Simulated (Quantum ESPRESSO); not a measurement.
# Bands by layer and vacuum level of bilayer T-MgBr2, part 5 of 6

Aim: the bands that angle-resolved photoemission would see on bilayer T-MgBr2, and the vacuum level.

Quantum ESPRESSO 7.5; DFT, PBEsol, plane waves, ultrasoft GBRV pseudopotentials, scalar-relativistic (the session's first sound run).

So far. Step 2 (The crystal that the slab is cut from): At this level the gap is 4.12 eV on the k-mesh of the self-consistent run, which can miss the band edges.

### 7. With spin–orbit coupling: self-consistent run

This step: DFT, PBEsol, plane waves, norm-conserving PseudoDojo pseudopotentials, with spin-orbit coupling (Quantum ESPRESSO 7.5).

Spin–orbit coupling splits and shifts levels of heavy atoms, so the bands are solved again with spinors.

File scf.in:

```
&control
  calculation = 'scf'
  prefix = 'pes'
  outdir = './tmp'
  pseudo_dir = './pp'
  tprnfor = .true.
/
&system
  ibrav = 0
  nat = 6
  ntyp = 2
  ecutwfc = 84.0
  ecutrho = 336.0
  occupations = 'smearing'
  nbnd = 68
  smearing = 'fd'
  degauss = 0.00147
  noncolin = .true.
  lspinorb = .true.
/
&electrons
  conv_thr = 3.6e-08
  mixing_beta = 0.3
  electron_maxstep = 120
  mixing_mode = 'local-TF'
/
ATOMIC_SPECIES
Br 79.9040 Br.upf
Mg 24.3050 Mg.upf
CELL_PARAMETERS angstrom
 3.810000230 0.000000000 0.000000000
 -1.905000110 3.299555450 0.000000000
 0.000000000 0.000000000 24.390002210
ATOMIC_POSITIONS crystal
Br 0.333333330 0.666666670 0.689750340
Mg 0.000000000 0.000000000 0.628166870
Br 0.666666670 0.333333330 0.566733790
Br 0.333333330 0.666666670 0.433266210
Mg 0.000000000 0.000000000 0.371833130
Br 0.666666670 0.333333330 0.310249660
K_POINTS automatic
12 12 1 0 0 0
```

Command:

```sh
OMP_NUM_THREADS=1 mpirun -n 4 pw.x -nk 4 -in scf.in > scf.out
```

The program printed:

```text
[banner, memory and clock lines left out]
Program PWSCF v.7.5 starts

          URL

     Message from routine setup:
     using ibrav=0 with symmetry is DISCOURAGED, use correct ibrav instead

     G-vector sticks info

     bravais-lattice index     =            0
     lattice parameter (alat)  =       7.1999  a.u.
     unit-cell volume          =    2069.1352 (a.u.)^3
     number of atoms/cell      =            6
     number of atomic types    =            2
     number of electrons       =        48.00
     number of Kohn-Sham states=           68
     kinetic-energy cutoff     =      84.0000  Ry
     charge density cutoff     =     336.0000  Ry
     scf convergence threshold =      3.6E-08
     mixing beta               =       0.3000
     number of iterations used =            8  local-TF  mixing
     Exchange-correlation= PBESOL
                           (   1   4  10   8   0   0   0)
     Non magnetic calculation with spin-orbit

     celldm(1)=   7.199857  celldm(2)=   0.000000  celldm(3)=   0.000000
     celldm(4)=   0.000000  celldm(5)=   0.000000  celldm(6)=   0.000000

     crystal axes: (cart. coord. in units of alat)
               a(1) = (   1.000000   0.000000   0.000000 )
               a(2) = (  -0.500000   0.866025   0.000000 )
               a(3) = (   0.000000   0.000000   6.401575 )

     reciprocal axes: (cart. coord. in units 2 pi/alat)
               b(1) = (  1.000000  0.577351 -0.000000 )
               b(2) = (  0.000000  1.154701  0.000000 )
               b(3) = (  0.000000 -0.000000  0.156212 )

     PseudoPot. # 1 for Br read from file:
     ./pp/Br.upf
     Pseudo is Norm-conserving + core correction, Zval =  7.0
     Generated using ONCVPSP code by D. R. Hamann
     Using radial grid of 1110 points, 10 beta functions with:
                l(1) =   0
                l(2) =   0
                l(3) =   1
                l(4) =   1
                l(5) =   1
                l(6) =   1
                l(7) =   2
                l(8) =   2
                l(9) =   2
               l(10) =   2

     PseudoPot. # 2 for Mg read from file:
     ./pp/Mg.upf
     Pseudo is Norm-conserving, Zval = 10.0
     Generated using ONCVPSP code by D. R. Hamann
     Using radial grid of 1510 points,  6 beta functions with:
                l(1) =   0
                l(2) =   0
                l(3) =   1
                l(4) =   1
                l(5) =   1
                l(6) =   1

     atomic species   valence    mass     pseudopotential
     Br                7.00    79.90400     Br( 1.00)
     Mg               10.00    24.30500     Mg( 1.00)

     12 Sym. Ops., with inversion, found

   Cartesian axes

     site n.     atom                  positions (alat units)
         1        Br     tau(   1) = (  -0.0000000   0.5773500   4.4154885  )
         2        Mg     tau(   2) = (   0.0000000   0.0000000   4.0212573  )
         3        Br     tau(   3) = (   0.5000000   0.2886750   3.6279889  )
         4        Br     tau(   4) = (  -0.0000000   0.5773500   2.7735861  )
         5        Mg     tau(   5) = (   0.0000000   0.0000000   2.3803177  )
         6        Br     tau(   6) = (   0.5000000   0.2886750   1.9860865  )

     number of k points=    19  Fermi-Dirac smearing, width (Ry)=  0.0015
                       cart. coord. in units 2pi/alat
        k(    1) = (   0.0000000   0.0000000   0.0000000), wk =   0.0069444
        k(    2) = (   0.0000000   0.0962251   0.0000000), wk =   0.0416667
        k(    3) = (   0.0000000   0.1924502   0.0000000), wk =   0.0416667
        k(    4) = (   0.0000000   0.2886753   0.0000000), wk =   0.0416667
        k(    5) = (   0.0000000   0.3849004   0.0000000), wk =   0.0416667
        k(    6) = (   0.0000000   0.4811254   0.0000000), wk =   0.0416667
        k(    7) = (   0.0000000  -0.5773505   0.0000000), wk =   0.0208333
        k(    8) = (   0.0833333   0.1443376   0.0000000), wk =   0.0416667
        k(    9) = (   0.0833333   0.2405627   0.0000000), wk =   0.0833333
        k(   10) = (   0.0833333   0.3367878   0.0000000), wk =   0.0833333
        k(   11) = (   0.0833333   0.4330129   0.0000000), wk =   0.0833333
        k(   12) = (   0.0833333   0.5292380   0.0000000), wk =   0.0833333
        k(   13) = (   0.1666667   0.2886753   0.0000000), wk =   0.0416667
        k(   14) = (   0.1666667   0.3849004   0.0000000), wk =   0.0833333
        k(   15) = (   0.1666667   0.4811254   0.0000000), wk =   0.0833333
        k(   16) = (   0.1666667   0.5773505   0.0000000), wk =   0.0416667
        k(   17) = (   0.2500000   0.4330129   0.0000000), wk =   0.0416667
        k(   18) = (   0.2500000   0.5292380   0.0000000), wk =   0.0833333
        k(   19) = (   0.3333333   0.5773505   0.0000000), wk =   0.0138889

     Dense  grid:   215021 G-vectors     FFT dimensions: (  45,  45, 270)

     Initial potential from superposition of free atoms

     starting charge      47.9983, renormalised to      48.0000

     negative rho (up, down):  2.921E-05 0.000E+00
     Starting wfcs are   52 randomized atomic wfcs +   16 random wfcs

     per-process dynamical memory:   629.0 Mb

     Self-consistent Calculation

     iteration #  1     ecut=    84.00 Ry     beta= 0.30
     Davidson diagonalization with overlap
     ethr =  1.00E-02,  avg # of iterations =  5.6

     Threshold (ethr) on eigenvalues was too large:
     Diagonalizing with lowered threshold

     Davidson diagonalization with overlap
     ethr =  1.95E-04,  avg # of iterations =  8.2

     negative rho (up, down):  2.049E-08 0.000E+00

     total energy              =    -363.62983017 Ry
     estimated scf accuracy    <       0.09198107 Ry

     iteration #  2     ecut=    84.00 Ry     beta= 0.30
     Davidson diagonalization with overlap
     ethr =  1.92E-04,  avg # of iterations =  1.0

     negative rho (up, down):  6.389E-06 0.000E+00

     total energy              =    -363.60586225 Ry
     estimated scf accuracy    <       0.05793638 Ry

     iteration #  3     ecut=    84.00 Ry     beta= 0.30
     Davidson diagonalization with overlap
     ethr =  1.21E-04,  avg # of iterations =  3.6

     total energy              =    -363.61228217 Ry
     estimated scf accuracy    <       0.00302760 Ry

     iteration #  4     ecut=    84.00 Ry     beta= 0.30
     Davidson diagonalization with overlap
     ethr =  6.31E-06,  avg # of iterations = 10.1

     total energy              =    -363.61200330 Ry
     estimated scf accuracy    <       0.00070383 Ry

     iteration #  5     ecut=    84.00 Ry     beta= 0.30
     Davidson diagonalization with overlap
     ethr =  1.47E-06,  avg # of iterations =  3.5

     total energy              =    -363.61212903 Ry
     estimated scf accuracy    <       0.00005324 Ry

     iteration #  6     ecut=    84.00 Ry     beta= 0.30
     Davidson diagonalization with overlap
     ethr =  1.11E-07,  avg # of iterations =  5.5

     total energy              =    -363.61213454 Ry
     estimated scf accuracy    <       0.00002435 Ry

     iteration #  7     ecut=    84.00 Ry     beta= 0.30
     Davidson diagonalization with overlap
     ethr =  5.07E-08,  avg # of iterations =  1.2

     total energy              =    -363.61214175 Ry
     estimated scf accuracy    <       0.00000569 Ry

     iteration #  8     ecut=    84.00 Ry     beta= 0.30
     Davidson diagonalization with overlap
     ethr =  1.19E-08,  avg # of iterations =  5.9

     total energy              =    -363.61214305 Ry
     estimated scf accuracy    <       0.00000309 Ry

     iteration #  9     ecut=    84.00 Ry     beta= 0.30
     Davidson diagonalization with overlap
     ethr =  6.43E-09,  avg # of iterations =  1.7

     negative rho (up, down):  2.129E-04 0.000E+00

     total energy              =    -363.61214485 Ry
     estimated scf accuracy    <       0.00000176 Ry

     iteration # 10     ecut=    84.00 Ry     beta= 0.30
     Davidson diagonalization with overlap
     ethr =  3.66E-09,  avg # of iterations =  1.7

     negative rho (up, down):  1.602E-04 0.000E+00

     total energy              =    -363.61214470 Ry
     estimated scf accuracy    <       0.00000023 Ry

     iteration # 11     ecut=    84.00 Ry     beta= 0.30
     Davidson diagonalization with overlap
     ethr =  4.70E-10,  avg # of iterations =  1.6

     negative rho (up, down):  2.072E-05 0.000E+00

     total energy              =    -363.61214379 Ry
     estimated scf accuracy    <       0.00000010 Ry

     iteration # 12     ecut=    84.00 Ry     beta= 0.30
     Davidson diagonalization with overlap
     ethr =  2.06E-10,  avg # of iterations =  5.7

     End of self-consistent calculation

          k = 0.0000 0.0000 0.0000 ( 26979 PWs)   bands (ev):

   -76.0499 -76.0499 -76.0499 -76.0499 -43.1838 -43.1838 -43.1838 -43.1838
   -42.8966 -42.8966 -42.8966 -42.8966 -42.8952 -42.8952 -42.8952 -42.8952
   -15.9670 -15.9670 -15.8927 -15.8927 -15.4255 -15.4255 -15.3420 -15.3420
    -5.4330  -5.4330  -5.0299  -5.0299  -3.1653  -3.1653  -2.7739  -2.7739
    -2.7279  -2.7279  -2.6636  -2.6636  -2.4306  -2.4306  -2.3831  -2.3831
    -2.3745  -2.3745  -2.1547  -2.1547  -2.0828  -2.0828  -2.0404  -2.0404
     2.4130   2.4130   2.9938   2.9938   3.7301   3.7301   3.7516   3.7516
     4.8357   4.8357   5.0578   5.0579   5.8529   5.8529   6.6377   6.6377
     6.6521   6.6521   6.7251   6.7253

          k = 0.0000 0.0962 0.0000 ( 26967 PWs)   bands (ev):

   -76.0499 -76.0499 -76.0499 -76.0499 -43.1839 -43.1839 -43.1839 -43.1839
   -42.8966 -42.8966 -42.8966 -42.8966 -42.8953 -42.8953 -42.8953 -42.8953
   -15.9323 -15.9323 -15.8594 -15.8594 -15.4054 -15.4054 -15.3244 -15.3244
    -5.3891  -5.3891  -5.0118  -5.0118  -3.2735  -3.2735  -2.9848  -2.9848
    -2.8209  -2.8209  -2.7782  -2.7782  -2.5917  -2.5917  -2.5310  -2.5310
    -2.4157  -2.4157  -2.2741  -2.2741  -2.1729  -2.1729  -2.1012  -2.1012
     2.7241   2.7241   3.2429   3.2429   4.0264   4.0264   4.0541   4.0541
     4.9164   4.9164   5.1191   5.1191   5.8755   5.8755   6.3720   6.3720
     6.3927   6.3927   6.7754   6.7755

          k = 0.0000 0.1925 0.0000 ( 26970 PWs)   bands (ev):

[...]
6.2925   6.2925   6.8047   6.8047

          k = 0.0000 0.2887 0.0000 ( 26944 PWs)   bands (ev):

[...]
6.6314   6.6320   6.8094   6.8103

          k = 0.0000 0.3849 0.0000 ( 26882 PWs)   bands (ev):

[...]
6.6759   6.6759   7.1525   7.1526

          k = 0.0000 0.4811 0.0000 ( 26896 PWs)   bands (ev):

[...]
7.1456   7.1456   7.2056   7.2056

          k = 0.0000-0.5774 0.0000 ( 26884 PWs)   bands (ev):

[...]
7.1662   7.1662   7.5587   7.5588

          k = 0.0833 0.1443 0.0000 ( 26973 PWs)   bands (ev):

[...]
6.1621   6.1621   6.8320   6.8323

          k = 0.0833 0.2406 0.0000 ( 26965 PWs)   bands (ev):

[...]
6.3055   6.3055   6.5956   6.5956

          k = 0.0833 0.3368 0.0000 ( 26927 PWs)   bands (ev):

[...]
6.7413   6.7414   6.8219   6.8219

          k = 0.0833 0.4330 0.0000 ( 26871 PWs)   bands (ev):

[...]
6.8523   6.8523   7.1791   7.1791

          k = 0.0833 0.5292 0.0000 ( 26825 PWs)   bands (ev):

[...]
7.0198   7.0198   7.2166   7.2166

          k = 0.1667 0.2887 0.0000 ( 26925 PWs)   bands (ev):

[...]
6.2496   6.2497   6.6338   6.6340

          k = 0.1667 0.3849 0.0000 ( 26910 PWs)   bands (ev):

[...]
6.8685   6.8686   6.9390   6.9391

          k = 0.1667 0.4811 0.0000 ( 26835 PWs)   bands (ev):

[...]
6.8800   6.8800   7.2112   7.2112

          k = 0.1667 0.5774 0.0000 ( 26862 PWs)   bands (ev):

[...]
6.8088   6.8088   7.0656   7.0656

          k = 0.2500 0.4330 0.0000 ( 26829 PWs)   bands (ev):

[...]
7.1246   7.1247   7.2292   7.2295

          k = 0.2500 0.5292 0.0000 ( 26878 PWs)   bands (ev):

[...]
7.3629   7.3630   7.4326   7.4327

          k = 0.3333 0.5774 0.0000 ( 26850 PWs)   bands (ev):

   -76.0498 -76.0498 -76.0498 -76.0498 -43.1852 -43.1852 -43.1852 -43.1852
   -42.8976 -42.8976 -42.8976 -42.8976 -42.8970 -42.8970 -42.8970 -42.8970
   -15.1828 -15.1828 -15.1826 -15.1826 -15.1569 -15.1569 -15.1567 -15.1567
    -5.2960  -5.2960  -5.2007  -5.2007  -4.9054  -4.9054  -4.7255  -4.7255
    -4.7153  -4.7153  -4.5171  -4.5171  -4.1201  -4.1201  -3.9704  -3.9704
    -3.0840  -3.0840  -3.0112  -3.0112  -2.7945  -2.7945  -2.6981  -2.6981
     3.9437   3.9437   4.3934   4.3934   5.5302   5.5302   5.5567   5.5567
     6.1737   6.1737   6.2302   6.2302   6.9327   6.9327   7.4875   7.4875
     7.6783   7.6783   7.7323   7.7325

     the Fermi energy is     0.0404 ev

!    total energy              =    -363.61214375 Ry
     estimated scf accuracy    <          5.7E-09 Ry
     smearing contrib. (-TS)   =       0.00000000 Ry
     internal energy E=F+TS    =    -363.61214375 Ry

     The total energy is F=E-TS. E is the sum of the following terms:
     one-electron contribution =   -1584.52596514 Ry
     hartree contribution      =     789.46438475 Ry
     xc contribution           =     -72.55603422 Ry
     ewald contribution        =     504.00547086 Ry

     convergence has been achieved in  12 iterations

     Forces acting on atoms (cartesian axes, Ry/au):

     atom    1 type  1   force =     0.00000000    0.00000000    0.00144253
     atom    2 type  2   force =     0.00000000    0.00000000    0.00105922
     atom    3 type  1   force =     0.00000000    0.00000000   -0.00050561
     atom    4 type  1   force =     0.00000000    0.00000000    0.00050561
     atom    5 type  2   force =     0.00000000   -0.00000000   -0.00105922
     atom    6 type  1   force =     0.00000000    0.00000000   -0.00144253

     Total force =     0.002630     Total SCF correction =     0.000282
     SCF correction compared to forces is large: reduce conv_thr to get better values

     XML data file, charge density, pseudopotentials, collected wavefunctions

                                        0.00s GPU  (     362 calls)
```

Wall time 8 min (4 MPI ranks of Intel Xeon Platinum 8375C at 2.90GHz (Ice Lake), shared host).

This step gave:

```yaml
free_energy: -4947.1952 eV
fermi_energy: 0.04035 eV
gap_on_the_k_mesh: 4.453 eV
```

### 8. With spin–orbit coupling: planar potential

pp.x writes the bare plus Hartree potential and average.x takes its planar mean, whose flat part in the vacuum is the vacuum level.

File pp.in:

```
&inputpp
  prefix = 'pes'
  outdir = './tmp'
  filplot = 'v.dat'
  plot_num = 11
/
```

File average.in:

```
1
v.dat
1.0
400
3
3.779
```

Command:

```sh
OMP_NUM_THREADS=1 pp.x -in pp.in > pp.out
OMP_NUM_THREADS=1 average.x < average.in > average.out
```

The program printed:

```text
[banner, memory and clock lines left out]
Program POST-PROC v.7.5 starts

          URL

     ./tmp/pes.save/

     IMPORTANT: XC functional enforced from input :
     Exchange-correlation= PBESOL
                           (   1   4  10   8   0   0   0)
     Any further DFT definition will be discarded
     Please, verify this is what you really want

     G-vector sticks info

     Calling punch_plot, plot_num =  11
     Writing data to file  v.dat
     Message from routine chdens:
     namelist plot not found or invalid, exiting
```

It took 2.9 s on 1 MPI rank.

This step gave:

| Item | Value |
| --- | --- |
| ionisation potential, upper face | 7.15 eV |
| upper vacuum level less the lowest empty level (Kohn–Sham affinity) | 2.697 eV |
| ionisation potential, lower face | 7.15 eV |

From the valence-band maximum. Table of planar mean, electrostatic potential by z:

```csv
z (Å),"planar mean, electrostatic potential (eV)"
0.0,7.15
0.5,7.15
1.0,7.15
1.5,7.15
2.0,7.15
2.5,7.15
3.0,7.15
3.5,7.15
4.0,7.15
4.5,7.15
5.0,7.14
5.5,7.09
6.0,6.86
6.5,5.66
7.0,0.160
7.5,-8.76
8.0,-4.52
8.5,-0.984
9.0,-5.51
9.5,-1.86
10.0,-2.58
10.5,-9.02
11.0,-2.63
11.5,4.83
12.0,6.60
12.5,6.44
13.0,3.88
13.5,-4.97
14.0,-8.27
14.5,-1.47
15.0,-2.98
15.5,-4.63
16.0,-0.830
16.5,-6.30
17.0,-7.55
17.5,2.07
18.0,6.11
18.5,6.94
19.0,7.11
19.5,7.14
20.0,7.15
20.5,7.15
21.0,7.15
21.5,7.15
22.0,7.15
22.5,7.15
23.0,7.15
23.5,7.15
24.0,7.15
```

[end of part 5 of 6]

[Logs are printed without paths, hosts, clocks, repeated set-up lines and the standing remarks that a program may print on its own settings, such as how far it seeks lower states.]

[Hosts, paths, dates, database ids (printed as entryN), source tags and the programs' standing remarks are cut or masked in the printed files.]

[Maps of the electrostatic potential energy from the unnamed code leave out the sawtooth potential of an applied field or a dipole correction, so their vacuum need not be flat; work functions include it.]
